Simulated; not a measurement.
## Na_i (void) in In2O3 (R-3c), charge +1

How does the lattice of In2O3 (R-3c) respond to Na_i (void) at charge +1, and which states lie at the filling edge? The model is a cell of 80 host atoms with 1 Na put in.

Program: an electronic-structure code. Level of theory: plane-wave PAW DFT, r2SCAN; relaxation and single points of a defect supercell at fixed charge in a uniform background. Results are calculated unless marked as measured.

## 1. The starting structure

The cell holds 81 atoms: 32 In, 48 O and 1 Na. Cell: a = 11.607 Å, b = 11.607 Å, c = 11.607 Å, α = 56.7°, β = 56.7°, γ = 56.7°. It derives from In2O3 (space group R-3c). Nearest the centre at fractional (0.267, 0.221, 0.262): Na81 at 0.00 Å, O8 at 2.10 Å, O7 at 2.10 Å, In1 at 2.10 Å, In3 at 2.10 Å, O6 at 2.31 Å, O10 at 2.31 Å, O9 at 2.50 Å. The cell carries charge +1.

As a file:

```xyz
81
Lattice="5.5087 3.1804 9.7090 -5.5087 3.1804 9.7090 0.0000 -6.3609 9.7090" Properties=species:S:1:pos:R:3 pbc="T T T"
In    0.0000    0.0000    9.3634
In    0.0000    0.0000   12.4819
In    0.0000    0.0000    5.2001
In    0.0000    0.0000    2.0816
O    -1.9374   -0.1753    6.0681
O     0.8169    1.7655    6.0681
O     1.1205   -1.5902    6.0681
O     1.9374    0.1753    8.4954
O    -1.1205    1.5902    8.4954
O    -0.8169   -1.7655    8.4954
In    0.0000   -3.1804   14.2179
In    0.0000   -3.1804   17.3364
In    0.0000   -3.1804   10.0546
In    0.0000   -3.1804    6.9361
O    -1.9374   -3.3557   10.9226
O     0.8169   -1.4149   10.9226
O     1.1205   -4.7707   10.9226
O     1.9374   -3.0052   13.3499
O    -1.1205   -1.5902   13.3499
O    -0.8169   -4.9460   13.3499
In   -2.7543    1.5902   14.2179
In   -2.7543    1.5902   17.3364
In   -2.7543    1.5902   10.0546
In   -2.7543    1.5902    6.9361
O    -4.6918    1.4149   10.9226
O    -1.9374    3.3557   10.9226
O    -1.6338    0.0000   10.9226
O    -0.8169    1.7655   13.3499
O    -3.8749    3.1804   13.3499
O    -3.5713   -0.1753   13.3499
In   -2.7543   -1.5902   19.0724
In   -2.7543   -1.5902   22.1909
In   -2.7543   -1.5902   14.9091
In   -2.7543   -1.5902   11.7906
O    -4.6918   -1.7655   15.7771
O    -1.9374    0.1753   15.7771
O    -1.6338   -3.1804   15.7771
O    -0.8169   -1.4149   18.2044
O    -3.8749    0.0000   18.2044
O    -3.5713   -3.3557   18.2044
In    2.7543    1.5902   14.2179
In    2.7543    1.5902   17.3364
In    2.7543    1.5902   10.0546
In    2.7543    1.5902    6.9361
O     0.8169    1.4149   10.9226
O     3.5713    3.3557   10.9226
O     3.8749    0.0000   10.9226
O     4.6918    1.7655   13.3499
O     1.6338    3.1804   13.3499
O     1.9374   -0.1753   13.3499
In    2.7543   -1.5902   19.0724
In    2.7543   -1.5902   22.1909
In    2.7543   -1.5902   14.9091
In    2.7543   -1.5902   11.7906
O     0.8169   -1.7655   15.7771
O     3.5713    0.1753   15.7771
O     3.8749   -3.1804   15.7771
O     4.6918   -1.4149   18.2044
O     1.6338    0.0000   18.2044
O     1.9374   -3.3557   18.2044
In    0.0000    3.1804   19.0724
In    0.0000    3.1804   22.1909
In    0.0000    3.1804   14.9091
In    0.0000    3.1804   11.7906
O    -1.9374    3.0052   15.7771
O     0.8169    4.9460   15.7771
O     1.1205    1.5902   15.7771
O     1.9374    3.3557   18.2044
O    -1.1205    4.7707   18.2044
O    -0.8169    1.4149   18.2044
In    0.0000    0.0000   23.9269
In    0.0000    0.0000   27.0454
In    0.0000    0.0000   19.7636
In    0.0000    0.0000   16.6451
O    -1.9374   -0.1753   20.6316
O     0.8169    1.7655   20.6316
O     1.1205   -1.5902   20.6316
O     1.9374    0.1753   23.0589
O    -1.1205    1.5902   23.0589
O    -0.8169   -1.7655   23.0589
Na    0.2492   -0.1152    7.2817
```

Screening for the image-charge correction: ε∞ = (5.22, 5.22, 4.98), ε0 = (12.14, 12.14, 15.15), computed on the host (DFPT, PBEsol, on the r2SCAN cell), and a cell off the functional's own equilibrium shifts the ionic part.

The cell's shortest repeat is 11.0 Å.

## 2. Geometry, r2SCAN

Each atom starts 0.05 Å or so off its site in a random direction. Forces are taken at one point at (¼, ¼, ¼). The cell holds 1 electron fewer than the neutral one, with a uniform background that keeps it neutral on the whole.

qp1.relax/input.yaml

```yaml
crystal:
  lattice:
    - [2.75434774, 1.59022343, 4.85449674]
    - [-2.75434774, 1.59022343, 4.85449674]
    - [0.0, -3.1804468, 4.85449676]
  atoms:
    - { symbol: In, position: [0.64293421, 0.64293421, 0.64293421] }
    - { symbol: In, position: [0.85706579, 0.85706579, 0.85706579] }
    - { symbol: In, position: [0.35706579, 0.35706579, 0.35706579] }
    - { symbol: In, position: [0.14293421, 0.14293421, 0.14293421] }
    - { symbol: O, position: [0.04658888, 0.75, 0.45341112] }
    - { symbol: O, position: [0.75, 0.45341112, 0.04658888] }
    - { symbol: O, position: [0.45341112, 0.04658888, 0.75] }
    - { symbol: O, position: [0.95341112, 0.25, 0.54658888] }
    - { symbol: O, position: [0.54658888, 0.95341112, 0.25] }
    - { symbol: O, position: [0.25, 0.54658888, 0.95341112] }
  supercell: [2, 2, 2]
  defects:
    - { interstitial: { symbol: Na, position: [0.266581, 0.22134, 0.262079] } }
total_charge: 1
basis:
  ecutwfc: 500
  xc_grid: 2
hamiltonian:
  xc: r2scan
  pseudopotentials: { kind: paw, paw: { folder: soft_1 } }
kpoints:
  mp_grid: { grid: [1, 1, 1], shift: [0.25, 0.25, 0.25] }
scf:
  occupations: { method: fixed }
  max_iter: 80
output:
  forces: true
  charged_corrections:
    epsilon: [5.22, 5.22, 4.98]
    static_epsilon: [12.14, 12.14, 15.15]
relax:
  f_tol: 0.02
  max_steps: 80
  random_displacement: { amplitude: 0.05, seed: 6514 }
checkpoint:
  write: "../qp1.relax.run"
  compress: false
  write_wavefunctions: true
  write_every: 100000
```

Command:

```console
dft run input.yaml --threads 4 --pin off --max-ram 15073MiB --backend cpu --events-out ev --progress --plain --runs-dir out
```

Numbers of over 12 decimals in the logs are rounded to 6 here.

What it wrote:

```text
[... repeated set-up lines and file paths are left out, and long positions are rounded to six places ...]
Engine: dft, aarch64-unknown-linux-gnu
Pseudopotentials: kind: paw
Pseudopotential: In, paw, valence charge 13, recommended cutoff 500 eV (meta_gga), soft_1/In.paw
Pseudopotential: O, paw, valence charge 6, recommended cutoff 500 eV (meta_gga), soft_1/O.paw
Pseudopotential: Na, paw, valence charge 9, recommended cutoff 500 eV (meta_gga), soft_1/Na.paw
Functional definition: r2SCAN
  parameter k0 = 0.174
  parameter k1 = 0.065
  parameter a1 = 4.9479
  exchange = r2scan_x(k0 = k0, k1 = k1, a1 = a1)
  correlation = r2scan_c
Crystal: 81 atoms, lattice volume = 1020.616 Å³
Basis set: ecut = 500 eV, 25859 PW (Γ), exchange–correlation on 180×180×180 points (8 copies of the dense FFT grid, shifted against one another)
Bands: 437, of which v1, the nominal top of the filled ones, is band 356 counted from 1 (355 counted from 0)
Symmetry: 1 space group operations
k-points: 1
Non-local potential: In, projectors of the file, l = 0: 2, l = 1: 2, l = 2: 2, l = 3: 1
Non-local potential: O, projectors of the file, l = 0: 2, l = 1: 2, l = 2: 1
Non-local potential: Na, projectors of the file, l = 0: 3, l = 1: 2, l = 2: 1
PAW form: soft (Blöchl's): semilocal exchange-correlation on the pseudo side does not see the compensation charge
PAW frozen core: In, regenerated for the run's functional (the file was generated under x = pbe(κ = 0.804, μ = 0.219515), c = pbe(β = 0.066725))
PAW frozen core: O, regenerated for the run's functional (the file was generated under x = pbe(κ = 0.804, μ = 0.219515), c = pbe(β = 0.066725))
PAW frozen core: Na, regenerated for the run's functional (the file was generated under x = pbe(κ = 0.804, μ = 0.219515), c = pbe(β = 0.066725))
PAW one-centre angular grid: In, 590 points (default); XC on 160 Gauss nodes
PAW one-centre angular grid: O, 302 points (default); XC on 160 Gauss nodes
PAW one-centre angular grid: Na, 302 points (default); XC on 317 of its mesh's 2451 points in the sphere
Initial density: superposition of atomic densities (chi_scale 0.1, normalization cell, long waves kept (reshape's long-wave potential 0.29 eV rms))
Initial wavefunctions: pseudopotential atomic-orbital guess
Functional: x = r2scan, c = r2scan; τ floored in thin density (d = 2e-4 eV/Å³)
SCF iter   1: F=—  HF=-208396.491584 eV  |F-HF|=—  |Δ(HF+E_count)|=         —  Δρ=7.68e-2  dr2=4.70e1  dr2_τ=3.77e0  ethr=3.10e-3  ⟨swp⟩=5.0  Hψ=1262  notcnv=0  defer=79
preconditioner: auto → Resta (q_TF=auto, 2.569 Å⁻¹)  ε∞=4.0  [insulator: Δε(μ)=1.920 eV  Ē_g=18.017 eV  n_scr=294 (ndim 8)  ℏωp=31.0 eV  f_vac=0.000  ε∞_Penn≈4.0]
SCF iter   2: F=—  HF=-208389.640055 eV  |F-HF|=—  |Δ(HF+E_count)|=    6.85e0  Δρ=3.93e-2  dr2=1.16e1  dr2_τ=5.10e-1  ethr=3.10e-3  ⟨swp⟩=2.0  Hψ=837  notcnv=0  defer=75
SCF iter   3: F=—  HF=-208388.644694 eV  |F-HF|=—  |Δ(HF+E_count)|=   9.95e-1  Δρ=8.02e-3  dr2=8.06e-1  dr2_τ=7.08e-2  ethr=1.63e-3  ⟨swp⟩=3.0  Hψ=1199  notcnv=0  defer=79
SCF iter   4: F=—  HF=-208388.592424 eV  |F-HF|=—  |Δ(HF+E_count)|=   5.23e-2  Δρ=3.88e-3  dr2=1.05e-1  dr2_τ=1.51e-2  ethr=1.13e-4  ⟨swp⟩=2.0  Hψ=715  notcnv=0  defer=79
SCF iter   5: F=—  HF=-208388.594768 eV  |F-HF|=—  |Δ(HF+E_count)|=   2.34e-3  Δρ=1.11e-3  dr2=1.12e-2  dr2_τ=8.11e-4  ethr=1.47e-5  ⟨swp⟩=2.0  Hψ=715  notcnv=0  defer=79
SCF iter   6: F=—  HF=-208388.597283 eV  |F-HF|=—  |Δ(HF+E_count)|=   2.52e-3  Δρ=8.09e-4  dr2=5.49e-3  dr2_τ=6.18e-4  ethr=1.57e-6  ⟨swp⟩=2.0  Hψ=715  notcnv=0  defer=79
SCF iter   7: F=—  HF=-208388.597734 eV  |F-HF|=—  |Δ(HF+E_count)|=   4.50e-4  Δρ=1.16e-4  dr2=1.30e-4  dr2_τ=1.01e-5  ethr=7.72e-7  ⟨swp⟩=2.0  Hψ=791  notcnv=0  defer=79
SCF iter   8: F=—  HF=-208388.597796 eV  |F-HF|=—  |Δ(HF+E_count)|=   6.26e-5  Δρ=6.02e-5  dr2=3.22e-5  dr2_τ=3.04e-6  ethr=1.83e-8  ⟨swp⟩=2.0  Hψ=712  notcnv=0  defer=79
SCF iter   9: F=-208388.597792 eV  HF=-208388.597793 eV  |F-HF|=1.43e-6  |Δ(HF+E_count)|=   3.38e-6  Δρ=2.10e-5  dr2=4.18e-6  dr2_τ=3.87e-7  ethr=1.40e-9  ⟨swp⟩=4.0  Hψ=1297  notcnv=0
SCF 1 converged in 9 iterations: F = -208388.597792 eV  dr2 = 4.18e-6
  greatest PAW one-centre occupation: 1.003 electrons in one spin orbital (limit 2), on the Na atom at site 80 (counted from 0), in its partial waves of l = 1
relax step   1: F+E_penalty+E_count = -208388.59779161 eV  Δ(F+E_penalty+E_count) = +0.000e0 eV  max|allowed force component| = 7.404e0 eV/Å  Δτ_max = 0.0000 Å  (9 SCF iters, dr2 threshold 1.00e-5 eV, accepted)
[... the SCF cycles and remarks between the steps are left out from here to the last step ...]
relax step   2: F+E_penalty+E_count = -208391.47195115 eV  Δ(F+E_penalty+E_count) = -2.874e0 eV  max|allowed force component| = 2.204e0 eV/Å  Δτ_max = 0.1949 Å  (7 SCF iters, dr2 threshold 1.00e-4 eV, accepted)
relax step   3: F+E_penalty+E_count = -208392.24711606 eV  Δ(F+E_penalty+E_count) = -7.752e-1 eV  max|allowed force component| = 5.563e-1 eV/Å  Δτ_max = 0.1431 Å  (6 SCF iters, dr2 threshold 1.00e-4 eV, accepted)
relax step   4: F+E_penalty+E_count = -208392.34120237 eV  Δ(F+E_penalty+E_count) = -9.409e-2 eV  max|allowed force component| = 4.683e-1 eV/Å  Δτ_max = 0.1344 Å  (7 SCF iters, dr2 threshold 1.97e-5 eV, accepted)
relax step   5: F+E_penalty+E_count = -208392.40747905 eV  Δ(F+E_penalty+E_count) = -6.628e-2 eV  max|allowed force component| = 1.632e-2 eV/Å  Δτ_max = 0.0505 Å  (6 SCF iters, dr2 threshold 1.40e-5 eV, accepted)
iter 1 solved again at ethr=1.45e-9 eV; its pass at ethr=3.10e-3 eV (dr2=1.03e-5 eV) is discarded
SCF iter   1: F=—  HF=-208392.407483 eV  |F-HF|=—  |Δ(HF+E_count)|=         —  Δρ=3.55e-5  dr2=1.03e-5  dr2_τ=1.15e-6  ethr=1.45e-9  ⟨swp⟩=1.0  Hψ=1098  notcnv=0  defer=72
SCF iter   2: F=—  HF=-208392.407483 eV  |F-HF|=—  |Δ(HF+E_count)|=   2.64e-7  Δρ=1.23e-5  dr2=1.66e-6  dr2_τ=2.50e-7  ethr=1.45e-9  ⟨swp⟩=2.0  Hψ=713  notcnv=0  defer=72
SCF iter   3: F=—  HF=-208392.407484 eV  |F-HF|=—  |Δ(HF+E_count)|=   3.85e-7  Δρ=7.38e-6  dr2=6.50e-7  dr2_τ=2.22e-8  ethr=2.33e-10  ⟨swp⟩=2.0  Hψ=447  notcnv=0  defer=72
SCF iter   4: F=-208392.407484 eV  HF=-208392.407484 eV  |F-HF|=1.68e-8  |Δ(HF+E_count)|=   2.17e-7  Δρ=1.99e-6  dr2=3.95e-8  dr2_τ=4.03e-9  ethr=1.40e-11  ⟨swp⟩=2.0  Hψ=1507  notcnv=0
SCF 6 converged in 4 iterations: F = -208392.407484 eV  dr2 = 3.95e-8
relax step   6: F+E_penalty+E_count = -208392.40748379 eV  Δ(F+E_penalty+E_count) = -4.744e-6 eV  max|allowed force component| = 1.624e-2 eV/Å  Δτ_max = 0.0000 Å  (4 SCF iters, accepted)
NSCF: frozen V_eff on 1 k-points
the band table was solved once a step of the walk had ended and its energy, with any forces and stress, was formed, with the checks that follow a solve (1689 applications of the Hamiltonian). They found nothing against the state; [...]
iter 1 solved again at ethr=5.46e-12 eV; its pass at ethr=3.10e-3 eV (dr2=3.89e-8 eV) is discarded
SCF iter   1: F=—  HF=-208392.407484 eV  |F-HF|=—  |Δ(HF+E_count)|=         —  Δρ=1.99e-6  dr2=3.95e-8  dr2_τ=4.03e-9  ethr=5.46e-12  ⟨swp⟩=1.0  Hψ=1214  notcnv=0
SCF iter   2: F=-208392.407484 eV  HF=-208392.407484 eV  |F-HF|=5.82e-10  |Δ(HF+E_count)|=  8.73e-10  Δρ=7.41e-7  dr2=8.28e-9  dr2_τ=8.18e-10  ethr=5.46e-12  ⟨swp⟩=3.0  Hψ=941  notcnv=0
SCF 7 converged in 2 iterations: F = -208392.407484 eV  dr2 = 8.28e-9
NSCF: frozen V_eff on 1 k-points
the band table was solved once a step of the walk had ended and its energy, with any forces and stress, was formed, with the checks that follow a solve (1212 applications of the Hamiltonian). They found nothing against the state; [...]
SCF converged after 2 iterations
Free energy (F): -208392.407484 eV
Harris-Foulkes:  -208392.407484 eV  (|F-HF|=5.82e-10)
Internal energy: -208392.407484 eV  (E = F + TS)
E sigma→0 (E₀):  -208392.407484 eV
Fermi energy:    8.589472 eV
--- Per-component energies (eV) ---
  E_band       = -292.665998
  E_kinetic    = 15317.661845
  E_local      = -46017.692894  (includes V_loc(G=0)·N_el)
  E_nonlocal   = 13340.193945
  E_hartree    = 18070.730611
  E_xc         = -7592.440067
  E_vxc        = -7891.572128  (∫ρ·V_xc dr)
  E_paw        = -143916.303261  (= ΣΔE_a)
  E_vpaw       = -11692.001344  (= ΣTr[D̂ρ^β])
  E_aug_tail   = 0.009008  (compensation charges beyond the density's cutoff)
  E_vtau       = 509.273422  (kinetic-family band-sum trace: ∫τ·v_τ [+ j·A + Jᵃ·Aᵃ] dr)
  E_ewald      = -57623.904815
  E_core_change = 29.338145  (= ΣΔE_core)
  E_smearing   = -0.000000  (= −TS)
  E_closure    = 0.000000  (closes the sum)
  E_deformation_potential = 17.906309  (in the stress; not in F)
  Σ components = -208392.407484   (vs F -208392.407484, Δ=0.00e0)
--- Forces (eV/Å), atoms counted from 1 ---
  atom   1  In     0.00358290    -0.00327552    -0.01624215
  atom   2  In    -0.00103645    -0.00039290    -0.00798705
  atom   3  In     0.00408624    -0.00071184     0.01517532
  [... 1 atom left out ...]
  atom   5  O      0.01223881     0.00127038     0.00503530
  atom   6  O     -0.00453482    -0.01291133     0.00235024
  atom   7  O     -0.00807389     0.00878871     0.00271646
  atom   8  O     -0.01479434    -0.00286857    -0.00470284
  atom   9  O      0.00734038    -0.00880199    -0.00648642
  atom  10  O      0.00533927     0.01342908    -0.00495455
  [... 11 atoms left out ...]
  atom  22  In    -0.00745424     0.00363306     0.00226933
  [... 58 atoms left out ...]
  atom  81  Na    -0.00518395     0.00229389     0.00125955
  max |Σ_I F_I| component: 3.75e-4 eV/Å
--- Charged-cell corrections in eV (Makov–Payne, q = +1.000 e, ε = [12.140, 12.140, 15.150]) ---
  F (periodic)     = -208392.407484  (uncorrected; the corrections below are reported, never added to it)
  E_corr1          = +0.158000  (monopole, q²α_M/2ε̄L, of the cell on which ε is isotropic)
  F Makov-Payne    = -208392.249484  (F + E_corr1; no measured alignment; for a localised charge, not one spread in a band: unchecked)
  no potential alignment in this run, which stands beside a crystal: run the host's input off dft write-host-input, and read the two finished runs by dft place-levels (neither reads a slab, a wire or a sheet, whose cell leaves a vacuum)
--- Band table (eV) ---
  k-point 0: bands = ["-42.7549", "-13.5106", "-13.2003", "-13.2002", [... 429 left out ...] "20.0345", "20.0349", "20.0543", "20.1096"]
--- Relaxed structure (6 steps of the walk, 6 accepted, 0 SCFs on fresh bases) ---
  F+E_penalty+E_count = -208392.40748379 eV   max|allowed force component| = 1.624e-2 eV/Å
  atoms:
    - { symbol: In, position: [0.335089, 0.334017, 0.334225] }
    - { symbol: In, position: [0.436393, 0.435305, 0.435528] }
    - { symbol: In, position: [0.166484, 0.165461, 0.165704] }
    [... 1 atom left out ...]
    - { symbol: O, position: [0.031038, 0.366894, 0.222010] }
    - { symbol: O, position: [0.368053, 0.221726, 0.030171] }
    - { symbol: O, position: [0.222877, 0.029883, 0.367170] }
    - { symbol: O, position: [0.470697, 0.132426, 0.277949] }
    - { symbol: O, position: [0.278832, 0.469457, 0.132763] }
    - { symbol: O, position: [0.133607, 0.277638, 0.469755] }
    [... 11 atoms left out ...]
    - { symbol: In, position: [0.432279, 0.928138, 0.427322] }
    [... 58 atoms left out ...]
    - { symbol: Na, position: [0.250973, 0.249502, 0.250015] }
```

Run time: 4.6 min. Hardware: 4 threads of Arm Neoverse V1, shared host; peak memory 3.8 GiB.

The steps of the relaxation:

| step | energy less that of the first step (eV) | largest force component (eV/Å) |
| --- | --- | --- |
| 1 | 0.0000 | 7.4043 |
| 2 | -2.8742 | 2.2041 |
| 3 | -3.6493 | 0.5563 |
| 4 | -3.7434 | 0.4683 |
| 5 | -3.8097 | 0.0163 |
| 6 | -3.8097 | 0.0162 |

The atoms that moved most (Å, from the sites as typed, ahead of the random displacement, the mean shift of all atoms taken out):

| atom | dx | dy | dz | length |
| --- | --- | --- | --- | --- |
| In1 | 0.002 | -0.001 | 0.373 | 0.373 |
| In3 | 0.002 | -0.002 | -0.373 | 0.373 |
| Na81 | -0.245 | 0.113 | 0.000 | 0.270 |
| In2 | 0.003 | -0.001 | 0.205 | 0.205 |
| In4 | 0.003 | -0.001 | -0.205 | 0.205 |
| O45 | 0.076 | -0.007 | 0.158 | 0.175 |
| O29 | 0.034 | -0.067 | -0.158 | 0.175 |
| O20 | 0.044 | 0.058 | -0.158 | 0.174 |

The largest force component ends at 0.0162 eV/Å, within the tolerance of 0.02 eV/Å. The energy fell by 3.81 eV, counted from the randomly displaced start.

Neighbours of Na81 at the end:

| atom | distance (Å) |
| --- | --- |
| O7 | 2.252 |
| O8 | 2.252 |
| O6 | 2.252 |
| O10 | 2.253 |
| O9 | 2.254 |
| O5 | 2.254 |
| In1 | 2.455 |
| In3 | 2.455 |

(Continued in part 2 of 2.)

[Logs are printed without paths, hosts, clocks, repeated set-up lines and the standing remarks that a program may print on its own settings, such as how far it seeks lower states.]

[Hosts, paths, dates, database ids (printed as entryN), source tags and the programs' standing remarks are cut or masked in the printed files.]

[A defect's name tells the site on which it was built; relaxed atoms can leave that site.]

[For some hosts the program warned that the k-mesh of the response run may be too coarse for force constants and the static dielectric constant; such warnings are not shown here.]
